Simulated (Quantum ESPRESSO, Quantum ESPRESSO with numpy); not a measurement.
# Li2O: deformation potentials from strained cells, part 2 of 2

Aim: how do the band edges of Li2O move and split under small strains?

Quantum ESPRESSO 7.5; DFT PBE, scalar-relativistic, plane waves, PseudoDojo norm-conserving pseudopotentials, table sr-pbe-0.4.1-standard.

So far. Step 10 (Ground state of the strained cell: along z, -1 %): The run ends at a pressure of 1.47 GPa.

## (14) Ground state of the strained cell: shear along [111], -1 %

The opposite sign, so that central differences cancel the even orders.

The cell differs from the one that the last finished run ended in (a 3.293 → 3.227 Å, b 3.293 → 3.227 Å, c 3.293 → 3.227 Å, α 58.7 → 61.3°, β 58.7 → 61.3°, γ 58.7 → 61.3°).

File relax.in:

```
&control
   calculation = 'relax'
   prefix = 'x'
   outdir = './tmp'
   pseudo_dir = './pseudo'
   tprnfor = .true.
   tstress = .true.
   forc_conv_thr = 1.5d-04
   etot_conv_thr = 1.0d-06
   nstep = 40
/
&system
   ibrav = 0
   nat = 3
   ntyp = 2
   ecutwfc = 84.0
   occupations = 'fixed'
   nbnd = 8
/
&electrons
   conv_thr = 1.0d-10
   mixing_beta = 0.7
   electron_maxstep = 100
/
&ions
/
ATOMIC_SPECIES
 Li      6.9400  Li.upf
 O      15.9990  O.upf
CELL_PARAMETERS angstrom
    -0.046100000    2.281950000    2.281950000
     2.281950000   -0.046100000    2.281950000
     2.281950000    2.281950000   -0.046100000
ATOMIC_POSITIONS crystal
 Li     0.250000000   0.250000000   0.250000000
 Li     0.750000000   0.750000000   0.750000000
 O      0.000000000   0.000000000   0.000000000
K_POINTS automatic
 8 8 8 0 0 0
```

The run is started by

```
$ OMP_NUM_THREADS=1 mpirun -n 4 pw.x -nk 4 -in relax.in > relax.out
```

Run time: 8.5 s. Hardware: 4 MPI ranks of Intel Xeon 6975P-C (Granite Rapids), shared host; peak memory 0.41 GiB.

## (15) Strained cell: shear along [111], -1 %

File bands.in:

```
&control
  verbosity = 'high'
   calculation = 'bands'
   prefix = 'x'
   outdir = './tmp'
   pseudo_dir = './pseudo'
/
&system
  nbnd = 14
   ibrav = 0
   nat = 3
   ntyp = 2
   ecutwfc = 84.0
   occupations = 'fixed'
/
&electrons
  diago_full_acc = .true.
  diago_thr_init = 1.0d-9
   conv_thr = 1.0d-10
   mixing_beta = 0.7
   electron_maxstep = 100
/
ATOMIC_SPECIES
 Li      6.9400  Li.upf
 O      15.9990  O.upf
CELL_PARAMETERS angstrom
    -0.046100000    2.281950000    2.281950000
     2.281950000   -0.046100000    2.281950000
     2.281950000    2.281950000   -0.046100000
ATOMIC_POSITIONS crystal
 Li     0.250273527   0.250273527   0.250273527
 Li     0.749726473   0.749726473   0.749726473
 O      0.000000000   0.000000000   0.000000000
K_POINTS crystal
 5
   0.000000000  0.500000000  0.500000000 1
   0.500000000  0.000000000  0.500000000 1
   0.500000000  0.500000000  0.000000000 1
   0.000000000  0.000000000  0.000000000 1
   0.000000000  0.000000000  0.000000000 1
```

The run is started by

```
$ OMP_NUM_THREADS=1 mpirun -n 4 pw.x -nk 4 -in bands.in > bands.out
```

Wall time 1.3 s (4 MPI ranks); peak memory 0.41 GiB.

From the highest filled level of the list; bands 1 to 6 are filled. Levels at the listed points:

| k1 | k2 | k3 | band 4 (eV) | band 5 (eV) | band 6 (eV) | band 7 (eV) | band 8 (eV) | band 9 (eV) |
| --- | --- | --- | --- | --- | --- | --- | --- | --- |
| 0 | 0.5 | 0.5 | -1.653 | -1.51 | -1.353 | 4.968 | 13.4 | 13.68 |
| 0.5 | 0 | 0.5 | -1.653 | -1.51 | -1.353 | 4.968 | 13.4 | 13.68 |
| 0.5 | 0.5 | 0 | -1.653 | -1.51 | -1.353 | 4.968 | 13.4 | 13.68 |
| 0 | 0 | 0 | -0.0729 | -0.0729 | 0 | 5.262 | 11.74 | 11.74 |
| 0 | 0 | 0 | -0.0729 | -0.0729 | 0 | 5.262 | 11.74 | 11.74 |

## (16) Deformation potentials

Levels of different cells share no zero. Differences between bands need none; single edges are taken against the potential at the nuclei and a deep semicore band.

This step: DFT PBE, scalar-relativistic, plane waves, PseudoDojo norm-conserving pseudopotentials, table sr-pbe-0.4.1-standard (Quantum ESPRESSO with numpy post-processing).

This step gave:

```
bulk modulus                            : 82.5 GPa
conduction volume potential             : 0.346 eV, from the deepest semicore band
valence volume potential                : 2.356 eV, from the deepest semicore band
C11                                     : 206.6 GPa
C12                                     : 20.2 GPa
C44                                     : 57 GPa
shear deformation potential b           : -1.018 eV (Bir-Pikus, valence band at Γ)
shear deformation potential d           : -1.421 eV (Bir-Pikus, valence band at Γ)
Ξu of the X valleys                     : 3.04 eV, Herring-Vogt Xi_u of that conduction valley
effective acoustic potentials           : 2, 3.26 eV, electrons and holes, as the scattering model takes them: the volume part, with a shear part where a uniaxial potential or b and d were obtained; below cubic symmetry the r.m.s. over the strain directions that were run, each counted once
volume deformation potential of the gap : -2.01 eV, dE_gap/dlnV
pressure coefficient of the gap         : 24.4 meV/GPa
```

Central differences at +-0.01; hydro per unit volume strain; trig: xy = yz = xz; mean over a degenerate set; potential at the nuclei: smooth potential under a Gaussian of 0.2 Å, mean over atoms; neither reference gives absolute potentials. Deformation, by row:

| strain | band | point | kx (Å⁻¹) | ky (Å⁻¹) | kz (Å⁻¹) | dE/d(strain), from the electrostatic potential at the nuclei (eV) | the same from the deepest semicore band (eV) | lowest branch less the mean (eV) | highest branch less the mean (eV) |
| --- | --- | --- | --- | --- | --- | --- | --- | --- | --- |
| hydro | conduction | X | -1.363 | 0 | 0 | 0.177 | 0.346 | - | - |
| hydro | conduction | Γ | 0 | 0 | 0 | -5.252 | -5.083 | - | - |
| hydro | valence | Γ | 0 | 0 | 0 | 2.187 | 2.356 | 0 | 0 |
| zz | conduction | X | -1.363 | 0 | 0 | -0.84 | -0.67 | - | - |
| zz | conduction | X | 0 | 0 | -1.363 | 2.2 | 2.37 | - | - |
| zz | conduction | Γ | 0 | 0 | 0 | -5.254 | -5.084 | - | - |
| zz | valence | Γ | 0 | 0 | 0 | 2.186 | 2.356 | -2.036 | 1.018 |
| trig | conduction | X | -1.363 | 0 | 0 | -0.005 | -0.01 | - | - |
| trig | conduction | Γ | 0 | 0 | 0 | -0.121 | -0.126 | - | - |
| trig | valence | Γ | 0 | 0 | 0 | -0.025 | -0.029 | -4.923 | 2.462 |

One per cent more volume, by uniform scaling, moves the gap of 5.02 eV by -20 meV.

## (17) Summary of results

```yaml
bulk_modulus: 82.5 GPa
conduction_volume_potential: 0.346 eV, from the deepest semicore band
valence_volume_potential: 2.356 eV, from the deepest semicore band
c11: 206.6 GPa
c12: 20.2 GPa
c44: 57 GPa
shear_deformation_potential_b: -1.018 eV (Bir-Pikus, valence band at Γ)
shear_deformation_potential_d: -1.421 eV (Bir-Pikus, valence band at Γ)
u_of_the_x_valleys: 3.04 eV, Herring-Vogt Xi_u of that conduction valley
effective_acoustic_potentials: 2, 3.26 eV, electrons and holes, as the scattering model takes them: the volume part, with a shear part where a uniaxial potential or b and d were obtained; below cubic symmetry the r.m.s. over the strain directions that were run, each counted once
volume_deformation_potential_of_the_gap: -2.01 eV, dE_gap/dlnV
pressure_coefficient_of_the_gap: 24.4 meV/GPa
```

In words: The gap changes by -2.01 eV per unit of uniform volume strain, and by 24 meV per GPa of hydrostatic pressure. Uniform shrinking of the cell opens the gap. A stretch along a cube axis splits the equivalent conduction valleys, which repopulates them and changes the conductivity mass. Differences between bands need no reference. Shifts of a single edge depend on the reference, and neither one used here is absolute. Without spin–orbit coupling the valence top is threefold; the coupling would split off one band and change the heavy-hole masses.

[Launcher and loader lines and one remark on files are left out of these logs.]

[Logs are printed without paths, hosts, clocks, repeated set-up lines and the standing remarks that a program may print on its own settings, such as how far it seeks lower states.]

[Hosts, paths, dates, database ids (printed as entryN), source tags and the programs' standing remarks are cut or masked in the printed files.]
